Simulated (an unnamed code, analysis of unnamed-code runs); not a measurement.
**A defect in a sheet: Sc_Sn in monolayer SnS2**

Question: what does Sc_Sn cost in monolayer SnS2, which spin state does it take, and where do its states lie against the vacuum level? Model: a cell of 27 host atoms with 1 Sn taken out and 1 Sc put in, with vacuum above and below.

Method: plane-wave PAW DFT, LDA; supercells relaxed in a periodic cell with vacuum, the primitive cell and the final single points with the Coulomb interaction cut along the normal, in the unnamed code.

## 1. The starting structure

The cell holds 27 atoms: 8 Sn, 18 S and 1 Sc. Cell: a = 10.851 Å, b = 10.851 Å, c = 33.000 Å, α = 90.0°, β = 90.0°, γ = 120.0°. It derives from SnS2 (SnS2 monolayer (from P6_3mc)), repeated 3×3×1. Vacuum lies along c. Nearest the centre at fractional (0.667, 0.667, 0.500): Sc13 at 0.00 Å, S26 at 2.55 Å, S27 at 2.55 Å, S23 at 2.55 Å, S18 at 2.55 Å, S14 at 2.55 Å, S15 at 2.55 Å, Sn25 at 3.62 Å.

Coordinates:

```xyz
27
Lattice="10.8513 0.0000 0.0000 -5.4256 9.3975 0.0000 0.0000 0.0000 33.0000" Properties=species:S:1:pos:R:3
Sn    1.8086    3.1325   16.5000
S     0.0000    2.0883   15.0321
S     1.8085    1.0442   17.9679
Sn    0.0000    6.2650   16.5000
S    -1.8085    5.2208   15.0321
S     0.0000    4.1767   17.9679
Sn   -1.8085    9.3975   16.5000
S    -3.6171    8.3533   15.0321
S    -1.8085    7.3092   17.9679
Sn    5.4256    3.1325   16.5000
S     3.6171    2.0883   15.0321
S     5.4256    1.0442   17.9679
Sc    3.6171    6.2650   16.5000
S     1.8086    5.2208   15.0321
S     3.6171    4.1767   17.9679
Sn    1.8086    9.3975   16.5000
S     0.0000    8.3533   15.0321
S     1.8086    7.3092   17.9679
Sn    9.0427    3.1325   16.5000
S     7.2342    2.0883   15.0321
S     9.0427    1.0442   17.9679
Sn    7.2342    6.2650   16.5000
S     5.4256    5.2208   15.0321
S     7.2342    4.1767   17.9679
Sn    5.4257    9.3975   16.5000
S     3.6171    8.3533   15.0321
S     5.4257    7.3092   17.9679
```

The cell's shortest repeat is 10.9 Å.

## 2. The perfect sheet

One layer is cut from the bulk crystal and relaxed, atoms and in-plane cell, with the Coulomb interaction cut along the normal so that the layer doesn't feel its images.

The input, cell/input.yaml:

```yaml
crystal:
  lattice:
    - [3.675847, 0.0, 0.0]
    - [-1.837923, 3.183377, 0.0]
    - [0.0, 0.0, 26.922064]
  atoms:
    - { symbol: Sn, position: [1.0, 1.0, 0.4999935] }
    - { symbol: S, position: [0.3333333, 0.6666667, 0.4457311] }
    - { symbol: S, position: [0.6666667, 0.3333333, 0.5542689] }
  periodic: [true, true, false]
basis:
  ecutwfc: 420
  xc_grid: 2
hamiltonian:
  xc: lda
kpoints:
  mp_grid: { grid: [10, 10, 1] }
scf:
  occupations: { method: fermi_dirac, width: 0.02 }
  max_iter: 60
relax:
  f_tol: 0.005
  max_steps: 60
  cell: {}
output:
  forces: true
checkpoint:
  write: "../cell.run"
  compress: false
  write_wavefunctions: false
  write_every: 100000
```

Started as:

```bash
dft run input.yaml --threads 4 --pin off --max-ram 15073MiB --backend cpu --events-out ev --progress --plain --runs-dir out
```

Numbers of over 12 decimals in the logs are rounded to 6 here.

Output:

```text
[... repeated set-up lines and file paths are left out, and long positions are rounded to six places ...]
Warning: crystal.periodic: the lattice vector that does not repeat stood 0.000° off the slab's normal, 26.922 Å along it as the deck builds it. [...]
Warning: the atoms were moved onto the symmetric positions of the space group found under crystal.symmetry.tolerance 1.0e-5 (fractional; [...]
crystal.periodic: the lattice vector that does not repeat stood 0.000° off the slab's normal, 26.922 Å along it as the deck builds it. [...]
Engine: dft, aarch64-unknown-linux-gnu
Pseudopotentials: kind: paw
Pseudopotential: Sn, paw, valence charge 14, recommended cutoff 420 eV (normal), Sn.paw
Pseudopotential: S, paw, valence charge 6, recommended cutoff 420 eV (normal), S.paw
Functional definition: SPW92
  exchange = slater_x
  correlation = pw_c
Crystal: 3 atoms, lattice volume = 346.884 Å³
Basis set: ecut = 420 eV, 6759 PW (Γ), exchange–correlation on 50×50×400 points (8 copies of the dense FFT grid, shifted against one another)
Bands: 17, of which v1, the nominal top of the filled ones, is band 13 counted from 1 (12 counted from 0)
Symmetry: 12 space group operations
Space group: P-3m1 (ITA 164), of the structure as read, at distance tolerance 7.0e-5 Å
k-points: 14 of 100
Non-local potential: Sn, projectors of the file, l = 0: 2, l = 1: 2, l = 2: 2, l = 3: 2
Non-local potential: S, projectors of the file, l = 0: 2, l = 1: 2, l = 2: 2
PAW form: soft (Blöchl's): semilocal exchange-correlation on the pseudo side does not see the compensation charge
PAW frozen core: Sn, regenerated for the run's functional, and the local potential with it (the file was generated under x = pbe(κ = 0.804, μ = 0.219515), c = pbe(β = 0.066725))
PAW frozen core: S, regenerated for the run's functional, and the local potential with it (the file was generated under x = pbe(κ = 0.804, μ = 0.219515), c = pbe(β = 0.066725))
PAW one-centre angular grid: Sn, 590 points (default); XC on 64 Gauss nodes
PAW one-centre angular grid: S, 110 points (default); XC on 64 Gauss nodes
Initial density: superposition of atomic densities (neutral atoms: chi_scale 0, normalization atom), corrected by the library's trained network
Initial wavefunctions: pseudopotential atomic-orbital guess
Functional: x = slater, c = lda
SCF iter   1: F=—  HF=-7619.671019 eV  |F-HF|=—  |Δ(HF+E_count)|=         —  Δρ=3.51e-3  dr2=4.35e-2  ethr=1.77e-3  ⟨swp⟩=16.9  Hψ=2483  notcnv=0
preconditioner: auto → none  [insulator: Δε(μ)=1.416 eV  Ē_g=15.824 eV  σ=0.020 eV  W_gap=1.00  n_scr=16 (ndim 8)  ℏωp=10.2 eV  f_vac=0.772  D(μ)=0.00/eV (n_scr^D=0)  ε∞_Penn≈1.4]
[...]
relax step   1: F+E_penalty+E_count = -7619.65729672 eV  Δ(F+E_penalty+E_count) = +0.000e0 eV  max|allowed force component| = 1.545e-1 eV/Å  Δτ_max = 0.0000 Å  P = -1.725 N/m  Ω = 346.884 Å³  fix = [c, alpha, beta]  reactions: c +0.000 N/m  (7 SCF iters, dr2 threshold 1.00e-7 eV, accepted)
[...]
relax step   2: F+E_penalty+E_count = -7619.67693551 eV  Δ(F+E_penalty+E_count) = -1.964e-2 eV  max|allowed force component| = 4.596e-2 eV/Å  Δτ_max = 0.0006 Å  P = -0.080 N/m  Ω = 337.052 Å³  energy of the carried Pulay correction = +5.520e-4 eV  fix = [c, alpha, beta]  reactions: c -0.000 N/m  (6 SCF iters, dr2 threshold 3.00e-7 eV, accepted)
[...]
relax step   5: F+E_penalty+E_count = -7619.67678338 eV  Δ(F+E_penalty+E_count) = +6.096e-4 eV  max|allowed force component| = 1.233e-3 eV/Å  Δτ_max = 0.0000 Å  P = +0.000 N/m  Ω = 335.885 Å³  fix = [c, alpha, beta]  reactions: c +0.000 N/m  stress off target by 4.28e-4 N/m on what of the cell is left free  SCF on the basis re-selected at this cell (its energy is not comparable with the rows above)  (6 SCF iters)
basis re-selected at this cell: Δ(F+E_penalty+E_count) = +6.096e-4 eV, ΔP = -0.001 N/m vs the last step (what re-selecting the basis moved, of the pressure what is left beyond the Pulay correction that the steps carried, after the strain that the cell walked [...]
SCF converged after 6 iterations
Free energy (F): -7619.676783 eV
Harris-Foulkes:  -7619.676783 eV  (|F-HF|=1.82e-11)
Internal energy: -7619.676783 eV  (E = F + TS)
E sigma→0 (E₀):  -7619.676783 eV
Fermi energy:    -6.149465 eV
--- Per-component energies (eV) ---
  E_band       = -463.887857
  E_kinetic    = 403.254003
  E_local      = -34135.790876  (includes V_loc(G=0)·N_el)
  E_nonlocal   = 33.360225
  E_hartree    = 16941.533103
  E_xc         = -569.613572
  E_vxc        = -272.146814  (∫ρ·V_xc dr)
  E_paw        = -5138.603069  (= ΣΔE_a)
  E_vpaw       = -375.630692  (= ΣTr[D̂ρ^β])
  E_aug_tail   = 0.000002  (compensation charges beyond the density's cutoff)
  E_ewald      = 14845.452108
  E_core_change = 0.731293  (= ΣΔE_core)
  E_smearing   = -0.000000  (= −TS)
  E_closure    = -0.000000  (closes the sum)
  Σ components = -7619.676783   (vs F -7619.676783, Δ=0.00e0)
--- Forces (eV/Å), atoms counted from 1 ---
  atom   1  Sn     0.00000000    -0.00000000     0.00000000
  atom   2  S     -0.00000000    -0.00000000    -0.00123321
  atom   3  S     -0.00000000     0.00000000     0.00123321
  max |Σ_I F_I| component: 7.40e-17 eV/Å
--- 2D stress c σ (N/m, compression-positive) ---
        0.000428      -0.000000       0.000000
        0.000000       0.000428      -0.000000
        0.000000      -0.000000       0.000000
  P = ½ c Tr σ = 0.0004 N/m
--- Relaxed structure (4 steps of the walk, 3 accepted, 1 SCFs on fresh bases) ---
  F+E_penalty+E_count = -7619.67678338 eV   max|allowed force component| = 1.233e-3 eV/Å   (the final SCF, on the basis selected at the relaxed cell)
  cell:  # Å, volume = 335.8847 Å³
    - [3.617100, -2.840615255869666e-7, 0]
    - [-1.808550, 3.132500, 0]
    - [0, 0, 29.644123]
  atoms:
    - { symbol: Sn, position: [1.0, 1.000000, 0.454086] }
    - { symbol: S, position: [0.333333, 0.666667, 0.404568] }
    - { symbol: S, position: [0.666667, 0.333333, 0.503603] }
```

It took 5.8 s on 4 threads of Arm Neoverse V2, shared host; peak memory 0.57 GiB.

The in-plane vectors went from 3.676 and 3.676 Å, as in the bulk, to 3.617 and 3.617 Å; the layer is 2.94 Å thick between its outer atoms.

## 3. Does the sheet stay flat and symmetric?

The defect-free supercell is relaxed from atoms displaced by 0.08 Å at random. A buckling or a charge-density wave of the sheet itself would otherwise be counted to the defect.

The input, pristine.relax/input.yaml:

```yaml
crystal:
  lattice:
    - [10.8512989224, -8.522e-07, 0.0]
    - [-5.4256487232, 9.3975009569, 0.0]
    - [0.0, 0.0, 15.0]
  atoms:
    - { symbol: Sn, position: [0.3333333333, 0.3333333333, 0.5] }
    - { symbol: S, position: [0.1111111111, 0.2222222222, 0.4021399939] }
    - { symbol: S, position: [0.2222222222, 0.1111111111, 0.5978600061] }
    - { symbol: Sn, position: [0.3333333333, 0.6666666667, 0.5] }
[... 17 atom lines left out ...]
    - { symbol: Sn, position: [1.0, 0.6666666667, 0.5] }
    - { symbol: S, position: [0.7777777778, 0.5555555556, 0.4021399939] }
    - { symbol: S, position: [0.8888888889, 0.4444444444, 0.5978600061] }
    - { symbol: Sn, position: [1.0, 1.0, 0.5] }
    - { symbol: S, position: [0.7777777778, 0.8888888889, 0.4021399939] }
    - { symbol: S, position: [0.8888888889, 0.7777777778, 0.5978600061] }
basis:
  ecutwfc: 420
  xc_grid: 2
hamiltonian:
  xc: lda
kpoints:
  mp_grid: { grid: [2, 2, 1] }
scf:
  occupations: { method: fermi_dirac, width: 0.01 }
  max_iter: 60
output:
  forces: true
relax:
  f_tol: 0.015
  max_steps: 100
  random_displacement: { amplitude: 0.08, seed: 8620 }
```

Output:

```text
[...]
Crystal: 27 atoms, lattice volume = 1529.626 Å³
Basis set: ecut = 420 eV, 29763 PW (Γ), exchange–correlation on 150×150×216 points (8 copies of the dense FFT grid, shifted against one another)
Bands: 144, of which v1, the nominal top of the filled ones, is band 117 counted from 1 (116 counted from 0)
Symmetry: 1 space group operations
k-points: 4
[...]
SCF iter   1: F=—  HF=-68576.294234 eV  |F-HF|=—  |Δ(HF+E_count)|=         —  Δρ=4.86e-3  dr2=3.66e-1  ethr=1.77e-3  ⟨swp⟩=8.5  Hψ=2745  notcnv=0  defer=26
[...]
SCF iter   8: F=-68576.180387 eV  HF=-68576.180390 eV  |F-HF|=2.95e-6  |Δ(HF+E_count)|=   1.44e-6  Δρ=1.06e-5  dr2=3.95e-6  ethr=2.40e-9  ⟨swp⟩=5.0  Hψ=1828  notcnv=0
SCF 1 converged in 8 iterations: F = -68576.180387 eV  dr2 = 3.95e-6
[...]
- { symbol: Sn, position: [0.334356, 0.666952, 0.500605] }
    - { symbol: S, position: [0.112084, 0.555842, 0.402833] }
    - { symbol: S, position: [0.223280, 0.444738, 0.598437] }
    - { symbol: Sn, position: [0.334322, 1.000280, 0.500604] }
    - { symbol: S, position: [0.112057, 0.889131, 0.402837] }
    - { symbol: S, position: [0.223294, 0.778087, 0.598465] }
    - { symbol: Sn, position: [0.667681, 0.333623, 0.500729] }
    - { symbol: S, position: [0.445518, 0.222526, 0.402809] }
    - { symbol: S, position: [0.556492, 0.111350, 0.598492] }
    - { symbol: Sn, position: [0.667684, 0.666957, 0.500725] }
[...]
- { symbol: Sn, position: [0.667663, 1.000291, 0.500673] }
[...]
- { symbol: Sn, position: [1.001020, 0.333633, 0.500659] }
[...]
- { symbol: Sn, position: [1.001011, 0.666953, 0.500719] }
    - { symbol: S, position: [0.778795, 0.555841, 0.402902] }
    - { symbol: S, position: [0.889929, 0.444729, 0.598537] }
    - { symbol: Sn, position: [1.000993, 1.000292, 0.500670] }
    - { symbol: S, position: [0.778764, 0.889151, 0.402868] }
    - { symbol: S, position: [0.889920, 0.778097, 0.598537] }
[key lines of the parts left out:]
SCF converged after 6 iterations
Free energy (F): -68577.019424 eV
Fermi energy:    -0.939479 eV
```

Elapsed: 51 s, on 4 threads; peak memory 4 GiB; 3.2 min of CPU time.

A first try of the k-points missed the dense mesh's energy by 126 meV an atom, so the mesh was refined. At a 2×2×1 Γ-centred mesh the symmetric supercell lies within 3 meV an atom of the primitive cell's dense mesh.

It returns to the energy of the symmetric cell, so the symmetric sheet is kept as the host.

## 4. Band edges against the vacuum level

With the interaction cut along the normal, the potential far from the sheet is the zero of energy, so band edges and defect states of different cells share one scale, as long as a cell has no dipole along the normal.

The input, host/input.yaml:

```yaml
crystal:
  lattice:
    - [3.6170996408, -2.841e-07, 0.0]
    - [-1.8085495744, 3.132500319, 0.0]
    - [0.0, 0.0, 33.0]
  atoms:
    - { symbol: Sn, position: [1.0, 1.0, 0.5] }
    - { symbol: S, position: [0.3333333333, 0.6666666667, 0.4555181791] }
    - { symbol: S, position: [0.6666666667, 0.3333333333, 0.5444818209] }
  periodic: [true, true, false]
basis:
  ecutwfc: 420
  xc_grid: 2
hamiltonian:
  xc: lda
kpoints:
  mp_grid: { grid: [6, 6, 1] }
  band_path: { path: [VBM, CBM], npoints: 1 }
scf:
  occupations: { method: fixed }
  max_iter: 60
output:
  forces: true
  eigenvalues: true
  write_potential: true
  volumetric_format: npy
```

Output:

```text
[...]
Crystal: 3 atoms, lattice volume = 373.909 Å³
Basis set: ecut = 420 eV, 7203 PW (Γ), exchange–correlation on 50×50×450 points (8 copies of the dense FFT grid, shifted against one another)
Bands: 17, of which v1, the nominal top of the filled ones, is band 13 counted from 1 (12 counted from 0)
Symmetry: 12 space group operations
[...]
k-points: 7 of 36
[...]
SCF iter   1: F=—  HF=-7619.682170 eV  |F-HF|=—  |Δ(HF+E_count)|=         —  Δρ=3.33e-3  dr2=4.06e-2  ethr=1.77e-3  ⟨swp⟩=8.4  Hψ=768  notcnv=0  defer=13
[...]
SCF iter   7: F=-7619.668842 eV  HF=-7619.668842 eV  |F-HF|=2.19e-8  |Δ(HF+E_count)|=   2.03e-8  Δρ=2.84e-6  dr2=2.19e-8  ethr=3.85e-10  ⟨swp⟩=28.7  Hψ=1681  notcnv=0
SCF 1 converged in 7 iterations: F = -7619.668842 eV  dr2 = 2.19e-8
[...]
NSCF: frozen V_eff on 7 k-points
[...]
SCF converged after 7 iterations
Free energy (F): -7619.668842 eV
[...]
Internal energy: -7619.668842 eV  (E = F + TS)
E sigma→0 (E₀):  -7619.668842 eV
Fermi energy:    -6.885826 eV
[...]
--- Forces (eV/Å), atoms counted from 1 ---
  atom   1  Sn    -0.00000000     0.00000000     0.00000000
  atom   2  S      0.00000000     0.00000000     0.00549265
  atom   3  S     -0.00000000    -0.00000000    -0.00549265
  max |Σ_I F_I| component: 3.70e-17 eV/Å
--- Band table (eV; the first three rows and the last of 7) ---
[...]
[... further k-points left out ...]
```

Run time: 2.7 s. Hardware: 4 threads; peak memory 0.55 GiB; 9.3 s of CPU time.

In the SCF lines HF is the Harris–Foulkes energy and dr2 the Hartree energy of the density residual, in eV; the loop may stop once dr2 is under the threshold and the program's other checks hold. Hψ counts applications of the Hamiltonian.

The band edges were searched for over the zone, on the density of this mesh. The valence top lies 6.88 eV and the conduction bottom 5.42 eV below the vacuum level: a gap of 1.45 eV.

(Continued in part 2 of 2.)

[Logs are printed without paths, hosts, clocks, repeated set-up lines and the standing remarks that a program may print on its own settings, such as how far it seeks lower states.]

[Hosts, paths, dates, database ids (printed as entryN), source tags and the programs' standing remarks are cut or masked in the printed files.]

[Maps of the electrostatic potential energy from the unnamed code leave out the sawtooth potential of an applied field or a dipole correction, so their vacuum need not be flat.]
